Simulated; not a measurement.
# Ta_Si (−1) in a 108-atom cell of SiC (P6_3mc)

How does the lattice of SiC (P6_3mc) respond to Ta_Si at charge −1, and which states lie at the filling edge? The model is a cell of 108 host atoms with 1 Si taken out and 1 Ta put in.

Main program and level: unnamed code; plane-wave PAW DFT, r2SCAN; relaxation and single points of a defect supercell at fixed charge in a uniform background.

### Step 1. The structure

The cell holds 108 atoms: 53 Si, 54 C and 1 Ta. Cell: a = 9.236 Å, b = 9.236 Å, c = 15.108 Å, α = 90.0°, β = 90.0°, γ = 120.0°. It derives from SiC (space group P6_3mc). Nearest the centre at fractional (0.667, 0.667, 0.500): Ta101 at 0.00 Å, C71 at 1.89 Å, C107 at 1.89 Å, C59 at 1.89 Å, C104 at 1.89 Å, Si77 at 3.08 Å, Si53 at 3.08 Å, Si5 at 3.08 Å. The cell carries charge −1.

Screening for the image-charge correction: ε∞ = (7.09, 7.09, 7.35), ε0 = (10.43, 10.43, 10.95), computed on the host (DFPT, PBEsol, on the r2SCAN cell), and a cell off the functional's own equilibrium shifts the ionic part.

The cell's shortest repeat is 9.2 Å.

The total moment is held at 2 μB.

### Step 2. Geometry, r2SCAN

Random displacements of about 0.05 Å break the site symmetry at the start, so that the relaxation can reach a distorted minimum if there is one. Forces are taken at one point at (¼, ¼, ¼). The cell holds 1 electron more than the neutral one, with a uniform background that keeps it neutral on the whole. The moment is locked at 2 μB to get this spin state; other moments, where tried, are runs of their own.

File qm1_M2.relax/input.yaml:

```yaml
crystal:
  lattice:
    - [9.23599493, 0.0, 0.0]
    - [-4.61799746, 7.99860624, 0.0]
    - [0.0, 0.0, 15.1078644]
  atoms:
    - { symbol: Si, position: [0.11111111, 0.22222222, 0.8329854] }
    - { symbol: Si, position: [0.22222222, 0.11111111, 0.3329854] }
[... 2 atom lines left out ...]
    - { symbol: Si, position: [0.0, 0.0, 0.49972248] }
[... 2 atom lines left out ...]
    - { symbol: C, position: [0.0, 0.0, 0.37436694] }
[... 2 atom lines left out ...]
    - { symbol: C, position: [0.22222222, 0.11111111, 0.54152848] }
[... 2 atom lines left out ...]
    - { symbol: Si, position: [0.22222222, 0.44444444, 0.3329854] }
    - { symbol: Si, position: [0.22222222, 0.44444444, 0.66650102] }
[... 7 atom lines left out ...]
    - { symbol: C, position: [0.22222222, 0.44444444, 0.54152848] }
[... 5 atom lines left out ...]
    - { symbol: Si, position: [0.0, 0.66666667, 0.49972248] }
[... 2 atom lines left out ...]
    - { symbol: C, position: [0.0, 0.66666667, 0.37436694] }
    - { symbol: C, position: [0.11111111, 0.88888889, 0.70799668] }
[... 1 atom line left out ...]
    - { symbol: C, position: [0.22222222, 0.77777778, 0.54152848] }
[... 5 atom lines left out ...]
    - { symbol: Si, position: [0.33333333, 0.0, 0.49972248] }
[... 3 atom lines left out ...]
    - { symbol: C, position: [0.44444444, 0.22222222, 0.70799668] }
[... 1 atom line left out ...]
    - { symbol: C, position: [0.55555556, 0.11111111, 0.54152848] }
[... 2 atom lines left out ...]
    - { symbol: Si, position: [0.55555556, 0.44444444, 0.3329854] }
    - { symbol: Si, position: [0.55555556, 0.44444444, 0.66650102] }
[... 1 atom line left out ...]
    - { symbol: Si, position: [0.33333333, 0.33333333, 0.49972248] }
[... 2 atom lines left out ...]
    - { symbol: C, position: [0.33333333, 0.33333333, 0.37436694] }
    - { symbol: C, position: [0.44444444, 0.55555556, 0.70799668] }
    - { symbol: C, position: [0.55555556, 0.44444444, 0.20799668] }
    - { symbol: C, position: [0.55555556, 0.44444444, 0.54152848] }
[... 2 atom lines left out ...]
    - { symbol: Si, position: [0.55555556, 0.77777778, 0.3329854] }
    - { symbol: Si, position: [0.55555556, 0.77777778, 0.66650102] }
[... 1 atom line left out ...]
    - { symbol: Si, position: [0.33333333, 0.66666667, 0.49972248] }
[... 2 atom lines left out ...]
    - { symbol: C, position: [0.33333333, 0.66666667, 0.37436694] }
    - { symbol: C, position: [0.44444444, 0.88888889, 0.70799668] }
    - { symbol: C, position: [0.55555556, 0.77777778, 0.20799668] }
    - { symbol: C, position: [0.55555556, 0.77777778, 0.54152848] }
[... 2 atom lines left out ...]
    - { symbol: Si, position: [0.88888889, 0.11111111, 0.3329854] }
    - { symbol: Si, position: [0.88888889, 0.11111111, 0.66650102] }
[... 1 atom line left out ...]
    - { symbol: Si, position: [0.66666667, 0.0, 0.49972248] }
[... 2 atom lines left out ...]
    - { symbol: C, position: [0.66666667, 0.0, 0.37436694] }
[... 2 atom lines left out ...]
    - { symbol: C, position: [0.88888889, 0.11111111, 0.54152848] }
[... 2 atom lines left out ...]
    - { symbol: Si, position: [0.88888889, 0.44444444, 0.3329854] }
    - { symbol: Si, position: [0.88888889, 0.44444444, 0.66650102] }
[... 1 atom line left out ...]
    - { symbol: Si, position: [0.66666667, 0.33333333, 0.49972248] }
[... 2 atom lines left out ...]
    - { symbol: C, position: [0.66666667, 0.33333333, 0.37436694] }
    - { symbol: C, position: [0.77777778, 0.55555556, 0.70799668] }
[... 1 atom line left out ...]
    - { symbol: C, position: [0.88888889, 0.44444444, 0.54152848] }
[... 2 atom lines left out ...]
    - { symbol: Si, position: [0.88888889, 0.77777778, 0.3329854] }
    - { symbol: Si, position: [0.88888889, 0.77777778, 0.66650102] }
[... 1 atom line left out ...]
    - { symbol: Ta, position: [0.66666667, 0.66666667, 0.49972248] }
[... 2 atom lines left out ...]
    - { symbol: C, position: [0.66666667, 0.66666667, 0.37436694] }
    - { symbol: C, position: [0.77777778, 0.88888889, 0.70799668] }
    - { symbol: C, position: [0.88888889, 0.77777778, 0.20799668] }
    - { symbol: C, position: [0.88888889, 0.77777778, 0.54152848] }
    - { symbol: C, position: [0.77777778, 0.88888889, 0.04152848] }
  host:
    repeats: [3, 3, 1]
    atoms:
      - { symbol: Si, position: [0.33333333, 0.66666667, 0.8329854] }
      - { symbol: Si, position: [0.66666667, 0.33333333, 0.3329854] }
      # ... 10 more atoms of the perfect host
total_charge: -1
basis:
  ecutwfc: 500
  xc_grid: 2
hamiltonian:
  xc: r2scan
  pseudopotentials: { kind: paw, paw: { folder: soft_1 } }
kpoints:
  mp_grid: { grid: [1, 1, 1], shift: [0.25, 0.25, 0.25] }
magnetization:
  spin_polarized: true
  initial_magnetization: 2
  spin_locking: { lock_magnetization: hard }
scf:
  occupations: { method: fixed }
  max_iter: 80
output:
  forces: true
  charged_corrections:
    epsilon: [7.09, 7.09, 7.35]
    static_epsilon: [10.43, 10.43, 10.95]
    defect_position: [0.666667, 0.666667, 0.499722]
relax:
  f_tol: 0.02
  max_steps: 80
  random_displacement: { amplitude: 0.05, seed: 2108 }
checkpoint:
  write: "../qm1_M2.relax.run"
  compress: false
  write_wavefunctions: true
  write_every: 100000
```

Run with:

```bash
dft run input.yaml --threads 4 --pin off --max-ram 15073MiB --backend cpu --events-out ev --progress --plain --runs-dir out
```

Numbers of over 12 decimals in the logs are rounded to 6 here.

The program printed:

```text
[... repeated set-up lines and file paths are left out, and long positions are rounded to six places ...]
Warning: This run holds its total moment fixed (magnetization.spin_locking.lock_magnetization: hard) and mixes its density by anderson or broyden (scf.mixing.algorithm, typed or taken by auto). [...]
Engine: dft, aarch64-unknown-linux-gnu
Pseudopotentials: kind: paw
Pseudopotential: Si, paw, valence charge 4, recommended cutoff 500 eV (meta_gga), soft_1/Si.paw
Pseudopotential: C, paw, valence charge 4, recommended cutoff 500 eV (meta_gga), soft_1/C.paw
Pseudopotential: Ta, paw, valence charge 13, recommended cutoff 500 eV (meta_gga), soft_1/Ta.paw
Functional definition: r2SCAN
  parameter k0 = 0.174
  parameter k1 = 0.065
  parameter a1 = 4.9479
  exchange = r2scan_x(k0 = k0, k1 = k1, a1 = a1)
  correlation = r2scan_c
Crystal: 108 atoms, lattice volume = 1116.095 Å³
Basis set: ecut = 500 eV, 28399 PW (Γ), exchange–correlation on 144×144×240 points (8 copies of the dense FFT grid, shifted against one another)
Bands: 330, of which v1, the nominal top of the filled ones, is band 221 counted from 1 (220 counted from 0)
Symmetry: 1 space group operations
k-points: 1
Non-local potential: Si, projectors of the file, l = 0: 2, l = 1: 2, l = 2: 1
Non-local potential: C, projectors of the file, l = 0: 2, l = 1: 2, l = 2: 1
Non-local potential: Ta, projectors of the file, l = 0: 3, l = 1: 2, l = 2: 2, l = 3: 1
PAW form: soft (Blöchl's): semilocal exchange-correlation on the pseudo side does not see the compensation charge
PAW frozen core: Si, regenerated for the run's functional (the file was generated under x = pbe(κ = 0.804, μ = 0.219515), c = pbe(β = 0.066725))
PAW frozen core: C, regenerated for the run's functional (the file was generated under x = pbe(κ = 0.804, μ = 0.219515), c = pbe(β = 0.066725))
PAW frozen core: Ta, regenerated for the run's functional (the file was generated under x = pbe(κ = 0.804, μ = 0.219515), c = pbe(β = 0.066725))
PAW one-centre angular grid: Si, 302 points (default); XC on 160 Gauss nodes
PAW one-centre angular grid: C, 302 points (default); XC on 219 of its mesh's 2255 points in the sphere
PAW one-centre angular grid: Ta, 590 points (default); XC on 160 Gauss nodes
Initial density: superposition of atomic densities (chi_scale 0.1, normalization cell, long waves kept (reshape's long-wave potential 0.50 eV rms))
Starting moments: Σ|m| = 2 μB on 108 of 108 sites
Initial wavefunctions: pseudopotential atomic-orbital guess
Functional: x = r2scan, c = r2scan; τ floored in thin density (d = 2e-4 eV/Å³)
SCF iter   1: F=—  HF=-57497.994591 eV  |F-HF|=—  |Δ(HF+E_count)|=         —  Δρ=7.27e-2 (↑7.27e-2 ↓7.20e-2)  dr2=3.12e2  dr2_τ=7.77e0  dr2_m=4.62e-1  M=2.000 μB ∫|m|=2.028 μB  β_m=1.20  ethr=3.10e-3  ⟨swp⟩=5.0  Hψ=2248  notcnv=0  defer=212
preconditioner: auto → Resta (q_TF=auto, 2.338 Å⁻¹)  ε∞=3.9  [insulator: Δε(μ)=0.735 eV  Ē_g=13.623 eV  n_scr=244 (ndim 8)  ℏωp=23.2 eV  f_vac=0.000  ε∞_Penn≈3.9]
spin=Collinear: Resta preconditioning applied to the charge; magnetization (m = ρ↑ − ρ↓) channel mixes plain (no charge-response kernel on spin).
SCF iter   2: F=—  HF=-57438.093202 eV  |F-HF|=—  |Δ(HF+E_count)|=    5.99e1  Δρ=4.25e-2 (↑4.19e-2 ↓4.25e-2)  dr2=1.03e2  dr2_τ=4.00e-1  dr2_m=2.36e-2  M=2.000 μB ∫|m|=2.131 μB  β_m=1.20  ethr=3.10e-3  ⟨swp⟩=3.0  Hψ=1138  notcnv=0  defer=210  κ⁻¹=1.0e0(r=1)
SCF iter   3: F=—  HF=-57420.319996 eV  |F-HF|=—  |Δ(HF+E_count)|=    1.78e1  Δρ=1.81e-2 (↑1.81e-2 ↓1.59e-2)  dr2=1.38e1  dr2_τ=1.12e-1  dr2_m=2.39e-1  M=2.000 μB ∫|m|=2.397 μB  β_m=1.20  ethr=3.10e-3  ⟨swp⟩=3.5  Hψ=1365  notcnv=0  defer=210  κ⁻¹=7.9e-2(r=2)
SCF iter   4: F=—  HF=-57420.523085 eV  |F-HF|=—  |Δ(HF+E_count)|=   2.03e-1  Δρ=1.29e-2 (↑1.29e-2 ↓1.27e-2)  dr2=6.14e0  dr2_τ=2.55e-2  dr2_m=1.10e-2  M=2.000 μB ∫|m|=2.166 μB  β_m=1.20  ethr=3.10e-3  ⟨swp⟩=2.5  Hψ=679  notcnv=0  defer=213  κ⁻¹=1.4e-2(r=3)
SCF iter   5: F=—  HF=-57420.927081 eV  |F-HF|=—  |Δ(HF+E_count)|=   4.04e-1  Δρ=6.65e-3 (↑6.65e-3 ↓6.61e-3)  dr2=1.47e0  dr2_τ=1.11e-2  dr2_m=4.96e-3  M=2.000 μB ∫|m|=2.140 μB  β_m=1.20  ethr=1.39e-3  ⟨swp⟩=4.0  Hψ=808  notcnv=0  defer=212  κ⁻¹=2.1e-3(r=4)
SCF iter   6: F=—  HF=-57421.089539 eV  |F-HF|=—  |Δ(HF+E_count)|=   1.62e-1  Δρ=3.54e-3 (↑3.47e-3 ↓3.54e-3)  dr2=3.24e-1  dr2_τ=1.93e-3  dr2_m=6.45e-3  M=2.000 μB ∫|m|=2.165 μB  β_m=1.20  ethr=3.32e-4  ⟨swp⟩=2.5  Hψ=578  notcnv=0  defer=212  κ⁻¹=9.8e-4(r=5)
SCF iter   7: F=—  HF=-57421.143804 eV  |F-HF|=—  |Δ(HF+E_count)|=   5.43e-2  Δρ=1.39e-3 (↑1.37e-3 ↓1.39e-3)  dr2=8.56e-2  dr2_τ=4.51e-4  dr2_m=4.89e-4  M=2.000 μB ∫|m|=2.161 μB  β_m=1.20  ethr=7.34e-5  ⟨swp⟩=3.0  Hψ=901  notcnv=0  defer=214  κ⁻¹=3.1e-4(r=6)
SCF iter   8: F=—  HF=-57421.153563 eV  |F-HF|=—  |Δ(HF+E_count)|=   9.76e-3  Δρ=4.68e-4 (↑4.68e-4 ↓4.46e-4)  dr2=2.04e-2  dr2_τ=6.11e-5  dr2_m=3.24e-4  M=2.000 μB ∫|m|=2.154 μB  β_m=1.20  ethr=1.94e-5  ⟨swp⟩=3.0  Hψ=901  notcnv=0  defer=214  κ⁻¹=4.6e-5(r=7)
SCF iter   9: F=—  HF=-57421.154391 eV  |F-HF|=—  |Δ(HF+E_count)|=   8.28e-4  Δρ=3.22e-4 (↑3.22e-4 ↓3.10e-4)  dr2=3.50e-3  dr2_τ=4.03e-5  dr2_m=1.08e-4  M=2.000 μB ∫|m|=2.154 μB  β_m=1.20  ethr=4.61e-6  ⟨swp⟩=3.0  Hψ=743  notcnv=0  defer=214  κ⁻¹=8.6e-6(r=8)
SCF iter  10: F=—  HF=-57421.154547 eV  |F-HF|=—  |Δ(HF+E_count)|=   1.56e-4  Δρ=2.11e-4 (↑2.06e-4 ↓2.11e-4)  dr2=1.28e-3  dr2_τ=8.96e-6  dr2_m=7.29e-6  M=2.000 μB ∫|m|=2.151 μB  β_m=1.20  ethr=7.92e-7  ⟨swp⟩=2.0  Hψ=1106  notcnv=0  defer=214  κ⁻¹=3.4e-6(r=8)
SCF iter  11: F=—  HF=-57421.154906 eV  |F-HF|=—  |Δ(HF+E_count)|=   3.59e-4  Δρ=9.47e-5 (↑9.47e-5 ↓9.29e-5)  dr2=3.56e-4  dr2_τ=2.88e-6  dr2_m=6.03e-6  M=2.000 μB ∫|m|=2.148 μB  β_m=1.20  ethr=2.89e-7  ⟨swp⟩=2.5  Hψ=893  notcnv=0  defer=214  κ⁻¹=3.0e-5(r=8)
SCF iter  12: F=—  HF=-57421.155018 eV  |F-HF|=—  |Δ(HF+E_count)|=   1.12e-4  Δρ=2.42e-5 (↑2.31e-5 ↓2.42e-5)  dr2=2.34e-5  dr2_τ=1.39e-7  dr2_m=3.87e-7  M=2.000 μB ∫|m|=2.150 μB  β_m=1.20  ethr=8.05e-8  ⟨swp⟩=2.0  Hψ=895  notcnv=0  defer=214  κ⁻¹=4.7e-6(r=8)
SCF iter  13: F=—  HF=-57421.155024 eV  |F-HF|=—  |Δ(HF+E_count)|=   6.24e-6  Δρ=1.21e-5 (↑1.21e-5 ↓1.09e-5)  dr2=6.53e-6  dr2_τ=4.47e-8  dr2_m=9.44e-8  M=2.000 μB ∫|m|=2.150 μB  β_m=1.20  ethr=2.26e-9  ⟨swp⟩=4.0  Hψ=1695  notcnv=0  κ⁻¹=5.9e-6(r=8)
SCF iter  14: F=-57421.155024 eV  HF=-57421.155024 eV  |F-HF|=1.95e-7  |Δ(HF+E_count)|=   2.41e-8  Δρ=5.65e-6 (↑5.59e-6 ↓5.65e-6)  dr2=1.08e-6  dr2_τ=9.07e-9  dr2_m=2.37e-8  M=2.000 μB ∫|m|=2.150 μB  ethr=1.48e-9  ⟨swp⟩=3.0  Hψ=1552  notcnv=0
SCF 1 converged in 14 iterations: F = -57421.155024 eV  dr2 = 1.08e-6
[...]
SCF iter   5: F=—  HF=-57426.413678 eV  |F-HF|=—  |Δ(HF+E_count)|=   4.64e-4  Δρ=1.62e-5 (↑1.37e-5 ↓1.62e-5)  dr2=1.25e-5  dr2_τ=9.47e-8  dr2_m=7.89e-8  M=2.000 μB ∫|m|=2.210 μB  β_m=1.20  ethr=1.25e-8  ⟨swp⟩=2.0  Hψ=894  notcnv=0  defer=206  κ⁻¹=1.8e-3(r=4)
SCF iter   6: F=—  HF=-57426.413681 eV  |F-HF|=—  |Δ(HF+E_count)|=   2.42e-6  Δρ=7.66e-6 (↑7.66e-6 ↓5.80e-6)  dr2=2.39e-6  dr2_τ=4.77e-8  dr2_m=1.30e-7  M=2.000 μB ∫|m|=2.210 μB  β_m=1.20  ethr=2.84e-9  ⟨swp⟩=2.5  Hψ=897  notcnv=0  defer=206  κ⁻¹=3.4e-4(r=5)
SCF iter   7: F=—  HF=-57426.413681 eV  |F-HF|=—  |Δ(HF+E_count)|=   4.20e-7  Δρ=4.65e-6 (↑4.65e-6 ↓4.22e-6)  dr2=8.55e-7  dr2_τ=6.99e-9  dr2_m=1.15e-8  M=2.000 μB ∫|m|=2.210 μB  β_m=1.20  ethr=5.40e-10  ⟨swp⟩=2.0  Hψ=896  notcnv=0  defer=206  κ⁻¹=1.2e-4(r=6)
SCF iter   8: F=—  HF=-57426.413681 eV  |F-HF|=—  |Δ(HF+E_count)|=   2.97e-7  Δρ=2.24e-6 (↑2.24e-6 ↓2.09e-6)  dr2=1.61e-7  dr2_τ=3.08e-9  dr2_m=7.14e-9  M=2.000 μB ∫|m|=2.210 μB  β_m=1.20  ethr=1.93e-10  ⟨swp⟩=2.5  Hψ=898  notcnv=0  defer=206  κ⁻¹=2.7e-5(r=7)
SCF iter   9: F=—  HF=-57426.413681 eV  |F-HF|=—  |Δ(HF+E_count)|=   6.57e-8  Δρ=1.28e-6 (↑1.28e-6 ↓1.22e-6)  dr2=4.49e-8  dr2_τ=5.06e-10  dr2_m=5.76e-10  M=2.000 μB ∫|m|=2.210 μB  β_m=1.20  ethr=2.26e-11  ⟨swp⟩=4.0  Hψ=1555  notcnv=0  κ⁻¹=7.1e-6(r=8)
SCF iter  10: F=-57426.413681 eV  HF=-57426.413681 eV  |F-HF|=6.55e-10  |Δ(HF+E_count)|=   1.83e-8  Δρ=6.32e-7 (↑6.32e-7 ↓6.07e-7)  dr2=1.24e-8  dr2_τ=1.99e-10  dr2_m=3.83e-10  M=2.000 μB ∫|m|=2.210 μB  ethr=1.01e-11  ⟨swp⟩=3.5  Hψ=1553  notcnv=0
SCF 9 converged in 10 iterations: F = -57426.413681 eV  dr2 = 1.24e-8
relax step   9: F+E_penalty+E_count = -57426.41368139 eV  Δ(F+E_penalty+E_count) = -2.294e-4 eV  max|allowed force component| = 9.647e-3 eV/Å  Δτ_max = 0.0079 Å  (10 SCF iters, accepted)
NSCF: frozen V_eff on 1 k-points
the band table was solved once a step of the walk had ended and its energy, with any forces and stress, was formed, with the checks that follow a solve (3474 applications of the Hamiltonian). They found nothing against the state; [...]
iter 1 solved again at ethr=2.83e-12 eV; its pass at ethr=3.10e-3 eV (dr2=1.25e-8 eV) is discarded
SCF iter   1: F=—  HF=-57426.413681 eV  |F-HF|=—  |Δ(HF+E_count)|=         —  Δρ=6.32e-7 (↑6.32e-7 ↓6.07e-7)  dr2=1.24e-8  dr2_τ=1.99e-10  dr2_m=3.83e-10  M=2.000 μB ∫|m|=2.210 μB  β_m=1.20  ethr=2.83e-12  ⟨swp⟩=1.0  Hψ=1834  notcnv=0
SCF iter   2: F=-57426.413681 eV  HF=-57426.413681 eV  |F-HF|=3.86e-10  |Δ(HF+E_count)|=   1.70e-9  Δρ=4.65e-7 (↑4.65e-7 ↓4.41e-7)  dr2=6.83e-9  dr2_τ=6.88e-11  dr2_m=3.21e-11  M=2.000 μB ∫|m|=2.210 μB  ethr=2.80e-12  ⟨swp⟩=2.5  Hψ=1111  notcnv=0
SCF 10 converged in 2 iterations: F = -57426.413681 eV  dr2 = 6.83e-9
NSCF: frozen V_eff on 1 k-points
the band table was solved once a step of the walk had ended and its energy, with any forces and stress, was formed, with the checks that follow a solve (2133 applications of the Hamiltonian). They found nothing against the state; [...]
SCF converged after 2 iterations
Stability not checked: this state was not tested for a lower state beside it, because the mixer in use, unlike msr1, does not test its closes by its own steps (another_mixer; see scf.mixing.algorithm and scf.lower_state_search)
Magnetization: 2.0000 μB (222.0000 up, 220.0000 down)
Absolute magnetization: 2.2142 μB (∫|ρ↑−ρ↓|, with the PAW one-centre terms)
Spin contamination: 0.0066 ħ² per cell (⟨S²⟩ above its minimum at these occupations)
Per-site moments (μB) at R_I (Å): [(0.00113365, 0.776470), (0.002171, 0.775706), (0.00454391, 0.775686), [... 105 left out ...]
Free energy (F): -57426.413681 eV
Harris-Foulkes:  -57426.413681 eV  (|F-HF|=3.86e-10)
Internal energy: -57426.413681 eV  (E = F + TS)
E sigma→0 (E₀):  -57426.413681 eV
Fermi energy:    12.059184 (↑ 12.059184, ↓ 9.263860) eV
--- Per-component energies (eV) ---
  E_band       = 1206.617708
  E_kinetic    = 7596.442604
  E_local      = -6296.206817  (includes V_loc(G=0)·N_el)
  E_nonlocal   = 2353.946454
  E_hartree    = 2223.195852
  E_xc         = -5745.790344
  E_vxc        = -6592.519393  (∫ρ·V_xc dr)
  E_paw        = -41291.000019  (= ΣΔE_a)
  E_vpaw       = -609.605139  (= ΣTr[D̂ρ^β])
  E_aug_tail   = 0.000847  (compensation charges beyond the density's cutoff)
  E_vtau       = 308.168745  (kinetic-family band-sum trace: ∫τ·v_τ [+ j·A + Jᵃ·Aᵃ] dr)
  E_ewald      = -16260.856977
  E_core_change = -6.145282  (= ΣΔE_core)
  E_smearing   = -0.000000  (= −TS)
  E_closure    = 0.000000  (closes the sum)
  E_deformation_potential = -18.294778  (in the stress; not in F)
  Σ components = -57426.413681   (vs F -57426.413681, Δ=0.00e0)
--- Forces (eV/Å), atoms counted from 1 ---
  atom   1  Si     0.00107830    -0.00011060    -0.00105538
  atom   2  Si     0.00156229     0.00096412    -0.00085496
  [... 2 atoms left out ...]
  atom   5  Si    -0.00425297     0.00025595    -0.00259795
  [... 47 atoms left out ...]
  atom  53  Si    -0.00082765     0.00394991    -0.00091842
  [... 5 atoms left out ...]
  atom  59  C     -0.00356373    -0.00147373    -0.00095269
  [... 5 atoms left out ...]
  atom  65  Si     0.00930590     0.00119169     0.00128018
  [... 5 atoms left out ...]
  atom  71  C     -0.00963071    -0.00097456     0.00101848
  [... 5 atoms left out ...]
  atom  77  Si     0.00410555    -0.00206199    -0.00277880
  [... 11 atoms left out ...]
  atom  89  Si     0.00034375    -0.00225281    -0.00034306
  [... 11 atoms left out ...]
  atom 101  Ta     0.00280201     0.00461954    -0.00281337
  [... 2 atoms left out ...]
  atom 104  C     -0.00113856    -0.00329252    -0.00053144
  [... 2 atoms left out ...]
  atom 107  C     -0.00211364     0.00354252    -0.00234549
  [... 1 atom left out ...]
  max |Σ_I F_I| component: 6.90e-2 eV/Å
--- Charged-cell corrections in eV (Makov–Payne, q = -1.000 e, ε = [10.430, 10.430, 10.950]) ---
  F (periodic)     = -57426.413681  (uncorrected; the corrections below are reported, never added to it)
  E_corr1          = +0.166523  (monopole, q²α_M/2ε̄L, of the cell on which ε is isotropic)
  F Makov-Payne    = -57426.247159  (F + E_corr1; no measured alignment; for a localised charge, not one spread in a band: unchecked)
  no potential alignment in this run, which stands beside a crystal: run the host's input off dft write-host-input, and read the two finished runs by dft place-levels (neither reads a slab, a wire or a sheet, whose cell leaves a vacuum)
--- Band table (eV) ---
  k-point 0 ↑: bands = ["-58.7599", "-24.9405", "-24.9124", "-24.8512", [... 322 left out ...] "18.2769", "18.3154", "18.3338", "18.3592"]
  k-point 0 ↓: bands = ["-58.4758", "-24.7466", "-24.4009", "-24.3051", [... 322 left out ...] "18.3025", "18.3417", "18.3680", "18.3952"]
--- Relaxed structure (9 steps of the walk, 9 accepted, 0 SCFs on fresh bases) ---
  F+E_penalty+E_count = -57426.41368139 eV   max|allowed force component| = 9.647e-3 eV/Å
  atoms:
    - { symbol: Si, position: [0.112275, 0.221195, 0.832936] }
    - { symbol: Si, position: [0.221742, 0.112602, 0.332693] }
    [... 2 atoms left out ...]
    - { symbol: Si, position: [0.002809, 0.001629, 0.500262] }
    [... 47 atoms left out ...]
    - { symbol: Si, position: [0.332721, 0.331235, 0.500168] }
    [... 5 atoms left out ...]
    - { symbol: C, position: [0.548925, 0.428070, 0.546037] }
    [... 5 atoms left out ...]
    - { symbol: Si, position: [0.330174, 0.667630, 0.500034] }
    [... 5 atoms left out ...]
    - { symbol: C, position: [0.546909, 0.788135, 0.545729] }
    [... 5 atoms left out ...]
    - { symbol: Si, position: [0.666668, 0.004328, 0.500022] }
    [... 11 atoms left out ...]
    - { symbol: Si, position: [0.665711, 0.332230, 0.499483] }
    [... 11 atoms left out ...]
    - { symbol: Ta, position: [0.664980, 0.669023, 0.499588] }
    [... 2 atoms left out ...]
    - { symbol: C, position: [0.664704, 0.669265, 0.363288] }
    [... 2 atoms left out ...]
    - { symbol: C, position: [0.905551, 0.785126, 0.546231] }
    [... 1 atom left out ...]
```

It took 13 min on 4 threads of Arm Neoverse V1, shared host; peak memory 5.4 GiB.

(Continued in part 2 of 2.)

[Logs are printed without paths, hosts, clocks, repeated set-up lines and the standing remarks that a program may print on its own settings, such as how far it seeks lower states.]

[Hosts, paths, dates, database ids (printed as entryN), source tags and the programs' standing remarks are cut or masked in the printed files.]

[A defect's name tells the site on which it was built; relaxed atoms can leave that site.]

[For some hosts the program warned that the k-mesh of the response run may be too coarse for force constants and the static dielectric constant; such warnings are not shown here.]
